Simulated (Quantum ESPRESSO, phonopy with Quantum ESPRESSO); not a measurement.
# GaAs (F-43m): phonons against volume, part 6 of 7

Which modes of GaAs drive its thermal expansion?

Experimental results on record:
- volume expansion coefficient 16.2 1e-6/K, heat capacity C_P per formula unit 46.8 J/mol/K and bulk modulus 74.8 GPa near room temperature (given in “High-Throughput Prediction of Finite-Temperature Properties using the Quasi-Harmonic Approximation”, 2016, arXiv:1603.06924)

Quantum ESPRESSO 7.5; DFT LDA, scalar-relativistic, plane waves, GBRV ultrasoft pseudopotentials.

So far. Step 10 (Phonons, k-mesh 8×8×8, supercell k mesh 4×4×4 (run 2)): The time given is that of the 2 pw.x runs on displaced cells behind this step. Step 11 (Self-consistent run, V/V0 0.985): The run ends at a pressure of 1.15 GPa.

## 13. Phonons, k-mesh 6×6×6, supercell k mesh 3×3×3

This step: DFT LDA, scalar-relativistic, plane waves, GBRV ultrasoft pseudopotentials (phonopy with Quantum ESPRESSO 4.10.0 / 7.5).

It took 6.1 min on 4 threads of Intel Xeon Platinum 8488C (Sapphire Rapids), shared host; 24 min of CPU time.

Phonopy, no LO-TO term. Phonon branches along the path, in cm⁻¹:

```
    point  branch 1  branch 2  branch 3  branch 4  branch 5  branch 6
        Γ         0         0         0       277       277       277
  halfway        52        52       138       270       270       273
        X        72        72       226       242       262       262
  halfway        71        90       222       234       262       267
        U        68       118       210       227       264       273
jump to K        68       118       210       227       264       273
  halfway        42        78       140       266       272       274
        Γ         0         0         0       277       277       277
  halfway        39        39       128       271       273       273
        L        56        56       209       245       270       270
  halfway        66       105       200       235       267       273
        W        93       113       214       215       266       272
  halfway        83        93       220       228       264       268
        X        72        72       226       242       262       262
```

The phonon branches as a text plot (rows in cm⁻¹):

```
    271 |*********     ****************************************
    259 |         *********   **               *             ****
    248 |          **                           ****
    236 |            ****   **                      ****      ***
    225 |            *******                            **  *****
    213 |          **    **                      ***     ****
    202 |                  *                    *   *****
    190 |         *
    179 |                   **                 *
    167 |       **            **
    156 |                                    **
    144 |                       *
    133 |     **                            *
    121 |                 ****                          **
    110 |    *           *       **                   **  ***
     98 |               *     **           *              ** *
     86 |              *                             *   *  ***
     75 |  **      ******       *  **               *  **     ***
     63 |       ***      *****           **       *****
     52 |     **              ** **            *****
     40 | *  *                  *    *      ***
     29 |  **                    ****   *  *
     17 | *                        ***   **
      6 |*                           ****
         Γ           X  U|K            Γ         L        W     X
```

No mode is imaginary beyond numerical noise along the path. The highest zone-centre mode (no LO–TO term) moved by +2.0 % for a volume change of -1.5 %.

The time given is that of the 2 pw.x runs on displaced cells behind this step.

## 14. Self-consistent run, V/V0 1.03

A tight ground state at this cell gives the energy of this member; its pressure is the stress at this cutoff, which can carry an offset from the finite basis.

This step: DFT LDA, scalar-relativistic, plane waves, GBRV ultrasoft pseudopotentials (Quantum ESPRESSO 7.5).

System of this step: GaAs. It takes space group F-43m (No. 216, cubic). The conventional cell has a = 5.659 Å, b = 5.659 Å, c = 5.659 Å, α = 90.00°, β = 90.00°, γ = 90.00°. Nearest to Ga lie 4 As at 2.45 Å. As has 4 Ga at 2.45 Å nearest. Farther neighbours are not listed.

File scf.in:

```
&CONTROL
  calculation = 'scf'
  prefix      = 'x'
  outdir      = './tmp'
  pseudo_dir  = './pseudo'
  tprnfor     = .true.
  tstress     = .true.
/
&SYSTEM
  ibrav       = 0
  nat         = 2
  ntyp        = 2
  ecutwfc     = 45.0
  ecutrho     = 270.0
  occupations = 'smearing'
  smearing    = 'gaussian'
  degauss     = 0.002
/
&ELECTRONS
  conv_thr         = 1.0d-12
  mixing_beta      = 0.7
  electron_maxstep = 100
/
ATOMIC_SPECIES
 Ga     69.7230  Ga.upf
 As     74.9216  As.upf
CELL_PARAMETERS angstrom
     0.000000000    2.829572359    2.829572359
     2.829572359    0.000000000    2.829572359
     2.829572359    2.829572359    0.000000000
ATOMIC_POSITIONS crystal
 Ga     0.000000000   0.000000000   0.000000000
 As     0.250000000   0.250000000   0.250000000
K_POINTS automatic
 12 12 12 0 0 0
```

On the command line:

```
$ OMP_NUM_THREADS=1 mpirun -n 4 pw.x -nk 4 -in scf.in > scf.out
```

Log:

```text
[banner, memory and clock lines left out]
Program PWSCF v.7.5

     Message from routine setup:
     using ibrav=0 with symmetry is DISCOURAGED, use correct ibrav instead

     G-vector sticks info

     bravais-lattice index     =            0
     lattice parameter (alat)  =       7.5620  a.u.
     unit-cell volume          =     305.7659 (a.u.)^3
     number of atoms/cell      =            2
     number of atomic types    =            2
[...]
Total force =     0.000000     Total SCF correction =     0.000000

     Computing stress (Cartesian axis) and pressure

          total   stress  (Ry/bohr**3)                   (kbar)     P=      -21.21
  -0.00014415   0.00000000   0.00000000          -21.21        0.00        0.00
   0.00000000  -0.00014415   0.00000000            0.00      -21.21        0.00
   0.00000000   0.00000000  -0.00014415            0.00        0.00      -21.21

     XML data file, charge density, pseudopotentials, collected wavefunctions
[key lines of the parts left out:]
!    total energy              =    -454.82593462 Ry
the Fermi energy is     7.0485 ev
convergence has been achieved in  16 iterations
```

Wall time 14 s (4 MPI ranks); 56 s of CPU time.

The run ends at a pressure of -2.12 GPa.

## 15. Forces on a displaced cell, k-mesh 6×6×6

One atom (for the harmonic constants) or a pair of atoms (for the cubic ones) is moved by a few hundredths of an ångström; the forces on all atoms give a column of force constants. The threshold is tight because the forces are small.

System of this step: GaAs. The structure is monoclinic, space group Cm (No. 8). The conventional cell has a = 13.862 Å, b = 8.003 Å, c = 8.003 Å, α = 90.00°, β = 125.26°, γ = 90.00°. Ga has 4 As at 2.43 to 2.47 Å nearest. Nearest to Ga lie 4 As at 2.45 Å. Ga has 4 As at 2.45 Å nearest. Ga has 4 As at 2.45 Å nearest. Farther neighbours are not listed.

File disp-00001.in:

```
&CONTROL
  calculation = 'scf'
  prefix      = 'x'
  outdir      = './tmp'
  pseudo_dir  = './pseudo'
  tprnfor     = .true.
  disk_io     = 'none'
/
&SYSTEM
  ibrav       = 0
  nat         = 16
  ntyp        = 2
  ecutwfc     = 45.0
  ecutrho     = 270.0
  occupations = 'smearing'
  smearing    = 'gaussian'
  degauss     = 0.002
/
&ELECTRONS
  conv_thr         = 1.0d-11
  mixing_beta      = 0.7
  electron_maxstep = 100
/
ATOMIC_SPECIES
 Ga     69.7230  Ga.upf
 As     74.9216  As.upf
CELL_PARAMETERS angstrom
     0.000000000    5.659144718    5.659144718
     5.659144718    0.000000000    5.659144718
     5.659144718    5.659144718    0.000000000
ATOMIC_POSITIONS crystal
 Ga     0.002498988   0.000000000   0.000000000
 Ga     0.500000000   0.000000000   0.000000000
 Ga     0.000000000   0.500000000   0.000000000
 Ga     0.500000000   0.500000000   0.000000000
 Ga     0.000000000   0.000000000   0.500000000
 Ga     0.500000000   0.000000000   0.500000000
 Ga     0.000000000   0.500000000   0.500000000
 Ga     0.500000000   0.500000000   0.500000000
 As     0.125000000   0.125000000   0.125000000
 As     0.625000000   0.125000000   0.125000000
 As     0.125000000   0.625000000   0.125000000
 As     0.625000000   0.625000000   0.125000000
 As     0.125000000   0.125000000   0.625000000
 As     0.625000000   0.125000000   0.625000000
 As     0.125000000   0.625000000   0.625000000
 As     0.625000000   0.625000000   0.625000000
K_POINTS automatic
 6 6 6 0 0 0
```

On the command line:

```
$ OMP_NUM_THREADS=1 mpirun -n 2 pw.x -nk 2 -in disp-00001.in > disp-00001.out
```

Log:

```text
[banner, memory and clock lines left out]
Program PWSCF v.7.5

     Message from routine setup:
     using ibrav=0 with symmetry is DISCOURAGED, use correct ibrav instead

     G-vector sticks info

     bravais-lattice index     =            0
     lattice parameter (alat)  =      15.1239  a.u.
     unit-cell volume          =    2446.1270 (a.u.)^3
     number of atoms/cell      =           16
     number of atomic types    =            2
[...]
atom    2 type  1   force =     0.00000774    0.00062745    0.00062745
     atom    3 type  1   force =     0.00031726   -0.00053792    0.00031082
[...]
atom   15 type  2   force =    -0.00010596    0.00000525    0.00000525
     atom   16 type  2   force =     0.00010501    0.00000583    0.00000583

     Total force =     0.009178     Total SCF correction =     0.000018
     Message from routine punch:
     Nothing written, as per user request (disk_io='none')
[key lines of the parts left out:]
!    total energy              =   -3638.60733658 Ry
the Fermi energy is     7.0873 ev
convergence has been achieved in  16 iterations
```

Wall time 42 min (2 MPI ranks); 83 min of CPU time.

## 16. Phonons, k-mesh 12×12×12, supercell k mesh 6×6×6

This step: DFT LDA, scalar-relativistic, plane waves, GBRV ultrasoft pseudopotentials (phonopy with Quantum ESPRESSO 4.10.0 / 7.5).

The job ended after 43 min (4 threads; 2.8 h of CPU time).

Phonopy, no LO-TO term. The phonon branches at the labelled points (cm⁻¹):

| point | branch 1 | branch 2 | branch 3 | branch 4 | branch 5 | branch 6 |
| --- | --- | --- | --- | --- | --- | --- |
| Γ | 0 | 0 | 0 | 261 | 261 | 261 |
| halfway | 55 | 55 | 131 | 254 | 254 | 259 |
| X | 77 | 77 | 214 | 230 | 243 | 243 |
| halfway | 76 | 93 | 211 | 222 | 244 | 249 |
| U | 73 | 120 | 200 | 213 | 246 | 254 |
| jump to K | 73 | 120 | 200 | 213 | 246 | 254 |
| halfway | 46 | 78 | 134 | 251 | 256 | 257 |
| Γ | 0 | 0 | 0 | 261 | 261 | 261 |
| halfway | 42 | 42 | 122 | 256 | 257 | 257 |
| L | 61 | 61 | 203 | 227 | 253 | 253 |
| halfway | 70 | 106 | 193 | 220 | 250 | 255 |
| W | 95 | 115 | 203 | 203 | 248 | 254 |
| halfway | 86 | 96 | 209 | 216 | 246 | 250 |
| X | 77 | 77 | 214 | 230 | 243 | 243 |

The phonon branches as a text plot (rows in cm⁻¹):

```
    256 |*********       ************************************
    245 |       ************  **               *      ***********
    234 |          ***                          *
    223 |             ***   **                   ******       ***
    212 |            *******                           ***  *****
    201 |          **    **                      *****   ****
    191 |                  *                    *     ***
    180 |         *
    169 |                   **                 *
    158 |       **            **
    147 |                                    **
    136 |     **                *
    125 |                  *                *
    114 |                ** **                         ******
    103 |    *          *     ** **                   *
     93 |              *                   *         *   ******
     82 |            **         *                   *  **    ****
     71 |  **     ***  *****       **             ** **
     60 |     ****          **** **      **    ******
     49 |                       *            **
     38 | *  *                   *****     **
     27 |  **                      **   ***
     16 | *                          *  *
      5 |*                            **
         Γ           X  U|K            Γ         L        W     X
```

No mode is imaginary beyond numerical noise along the path. The highest zone-centre mode (no LO–TO term) moved by -3.6 % for a volume change of +3.0 %.

The time given is that of the 2 pw.x runs on displaced cells behind this step.

## 17. Ground state at this cell, V/V0 0.97

A tight ground state at this cell gives the energy of this member; its pressure is the stress at this cutoff, which can carry an offset from the finite basis.

This step: DFT LDA, scalar-relativistic, plane waves, GBRV ultrasoft pseudopotentials (Quantum ESPRESSO 7.5).

System of this step: GaAs. It takes space group F-43m (No. 216, cubic). Conventional cell: a = 5.547 Å, b = 5.547 Å, c = 5.547 Å, α = 90.00°, β = 90.00°, γ = 90.00°. Nearest to Ga lie 4 As at 2.40 Å. As has 4 Ga at 2.40 Å nearest. Farther neighbours are not listed.

scf.in: that of step 14 with these lines changed.

```diff
@@ -27,5 +27,5 @@
 CELL_PARAMETERS angstrom
-     0.000000000    2.829572359    2.829572359
-     2.829572359    0.000000000    2.829572359
-     2.829572359    2.829572359    0.000000000
+     0.000000000    2.773526422    2.773526422
+     2.773526422    0.000000000    2.773526422
+     2.773526422    2.773526422    0.000000000
 ATOMIC_POSITIONS crystal
```

On the command line:

```
$ OMP_NUM_THREADS=1 mpirun -n 4 pw.x -nk 4 -in scf.in > scf.out
```

Log:

```text
[banner, memory and clock lines left out]
Program PWSCF v.7.5

     Message from routine setup:
     using ibrav=0 with symmetry is DISCOURAGED, use correct ibrav instead

     G-vector sticks info

     bravais-lattice index     =            0
     lattice parameter (alat)  =       7.4122  a.u.
     unit-cell volume          =     287.9543 (a.u.)^3
     number of atoms/cell      =            2
     number of atomic types    =            2
[...]
Total force =     0.000000     Total SCF correction =     0.000000

     Computing stress (Cartesian axis) and pressure

          total   stress  (Ry/bohr**3)                   (kbar)     P=       24.33
   0.00016540  -0.00000000  -0.00000000           24.33       -0.00       -0.00
  -0.00000000   0.00016540   0.00000000           -0.00       24.33        0.00
  -0.00000000   0.00000000   0.00016540           -0.00        0.00       24.33

     XML data file, charge density, pseudopotentials, collected wavefunctions
[key lines of the parts left out:]
!    total energy              =    -454.82536041 Ry
the Fermi energy is     7.8571 ev
convergence has been achieved in  16 iterations
```

Wall time 11 s (4 MPI ranks).

The run ends at a pressure of 2.43 GPa.

## 18. Forces on a displaced cell, k-mesh 3×3×3

One atom (for the harmonic constants) or a pair of atoms (for the cubic ones) is moved by a few hundredths of an ångström; the forces on all atoms give a column of force constants. The threshold is tight because the forces are small.

System of this step: GaAs. Symmetry: Cm, No. 8, monoclinic system. The conventional cell has a = 13.587 Å, b = 7.845 Å, c = 7.845 Å, α = 90.00°, β = 125.26°, γ = 90.00°. Nearest to Ga lie 4 As at 2.39 to 2.42 Å. Nearest to Ga lie 4 As at 2.40 Å. Ga has 4 As at 2.40 Å nearest. Ga has 4 As at 2.40 Å nearest. Farther neighbours are not listed.

disp-00001.in: that of step 15 with these lines changed.

```diff
@@ -27,7 +27,7 @@
 CELL_PARAMETERS angstrom
-     0.000000000    5.659144718    5.659144718
-     5.659144718    0.000000000    5.659144718
-     5.659144718    5.659144718    0.000000000
+     0.000000000    5.547052844    5.547052844
+     5.547052844    0.000000000    5.547052844
+     5.547052844    5.547052844    0.000000000
 ATOMIC_POSITIONS crystal
- Ga     0.002498988   0.000000000   0.000000000
+ Ga     0.002549486   0.000000000   0.000000000
  Ga     0.500000000   0.000000000   0.000000000
@@ -48,2 +48,2 @@
 K_POINTS automatic
- 6 6 6 0 0 0
+ 3 3 3 0 0 0
```

On the command line:

```
$ OMP_NUM_THREADS=1 mpirun -n 2 pw.x -nk 2 -in disp-00001.in > disp-00001.out
```

Log:

```text
[banner, memory and clock lines left out]
Program PWSCF v.7.5

     Message from routine setup:
     using ibrav=0 with symmetry is DISCOURAGED, use correct ibrav instead

     G-vector sticks info

     bravais-lattice index     =            0
     lattice parameter (alat)  =      14.8244  a.u.
     unit-cell volume          =    2303.6341 (a.u.)^3
     number of atoms/cell      =           16
     number of atomic types    =            2
[...]
atom    2 type  1   force =     0.00000575    0.00068572    0.00068572
     atom    3 type  1   force =     0.00034424   -0.00055324    0.00033865
[...]
atom   15 type  2   force =    -0.00010450    0.00000203    0.00000203
     atom   16 type  2   force =     0.00010351    0.00000257    0.00000257

     Total force =     0.010896     Total SCF correction =     0.000016
     Message from routine punch:
     Nothing written, as per user request (disk_io='none')
[key lines of the parts left out:]
!    total energy              =   -3638.58667814 Ry
the Fermi energy is     8.2021 ev
convergence has been achieved in  16 iterations
```

Run time: 5 min. Hardware: 2 MPI ranks.

## 19. Lattice dynamics at this volume, k-mesh 6×6×6, supercell k mesh 3×3×3

This step: DFT LDA, scalar-relativistic, plane waves, GBRV ultrasoft pseudopotentials (phonopy with Quantum ESPRESSO 4.10.0 / 7.5).

The job ended after 5 min (4 threads; 20 min of CPU time).

No mode is imaginary beyond numerical noise along the path. The highest zone-centre mode (no LO–TO term) moved by +4.0 % for a volume change of -3.0 %.

The time given is that of the 2 pw.x runs on displaced cells behind this step.

## 20. Ground state at this cell, V/V0 1.05

A tight ground state at this cell gives the energy of this member; its pressure is the stress at this cutoff, which can carry an offset from the finite basis.

This step: DFT LDA, scalar-relativistic, plane waves, GBRV ultrasoft pseudopotentials (Quantum ESPRESSO 7.5).

System of this step: GaAs. It takes space group F-43m (No. 216, cubic). The conventional cell has a = 5.696 Å, b = 5.696 Å, c = 5.696 Å, α = 90.00°, β = 90.00°, γ = 90.00°. Nearest to Ga lie 4 As at 2.47 Å. As has 4 Ga at 2.47 Å nearest. Farther neighbours are not listed.

scf.in: that of step 17 with these lines changed.

```diff
@@ -27,5 +27,5 @@
 CELL_PARAMETERS angstrom
-     0.000000000    2.773526422    2.773526422
-     2.773526422    0.000000000    2.773526422
-     2.773526422    2.773526422    0.000000000
+     0.000000000    2.847769466    2.847769466
+     2.847769466    0.000000000    2.847769466
+     2.847769466    2.847769466    0.000000000
 ATOMIC_POSITIONS crystal
```

On the command line:

```
$ OMP_NUM_THREADS=1 mpirun -n 4 pw.x -nk 4 -in scf.in > scf.out
```

Log:

```text
[banner, memory and clock lines left out]
Program PWSCF v.7.5

     Message from routine setup:
     using ibrav=0 with symmetry is DISCOURAGED, use correct ibrav instead

     G-vector sticks info

     bravais-lattice index     =            0
     lattice parameter (alat)  =       7.6106  a.u.
     unit-cell volume          =     311.7031 (a.u.)^3
     number of atoms/cell      =            2
     number of atomic types    =            2
[...]
Total force =     0.000000     Total SCF correction =     0.000000

     Computing stress (Cartesian axis) and pressure

          total   stress  (Ry/bohr**3)                   (kbar)     P=      -33.24
  -0.00022597   0.00000000   0.00000000          -33.24        0.00        0.00
   0.00000000  -0.00022597   0.00000000            0.00      -33.24        0.00
   0.00000000   0.00000000  -0.00022597            0.00        0.00      -33.24

     XML data file, charge density, pseudopotentials, collected wavefunctions
[key lines of the parts left out:]
!    total energy              =    -454.82499605 Ry
the Fermi energy is     6.7605 ev
convergence has been achieved in  19 iterations
```

The job ended after 14 s (4 MPI ranks; 55 s of CPU time).

The run ends at a pressure of -3.32 GPa.

(Continued in part 7 of 7.)

[Logs are printed without paths, hosts, clocks, repeated set-up lines and the standing remarks that a program may print on its own settings, such as how far it seeks lower states.]

[Hosts, paths, dates, database ids (printed as entryN), source tags and the programs' standing remarks are cut or masked in the printed files.]

[A step with changed settings may run another functional than the one named; its input shows which.]

[Of the runs on displaced cells, only some may be shown.]
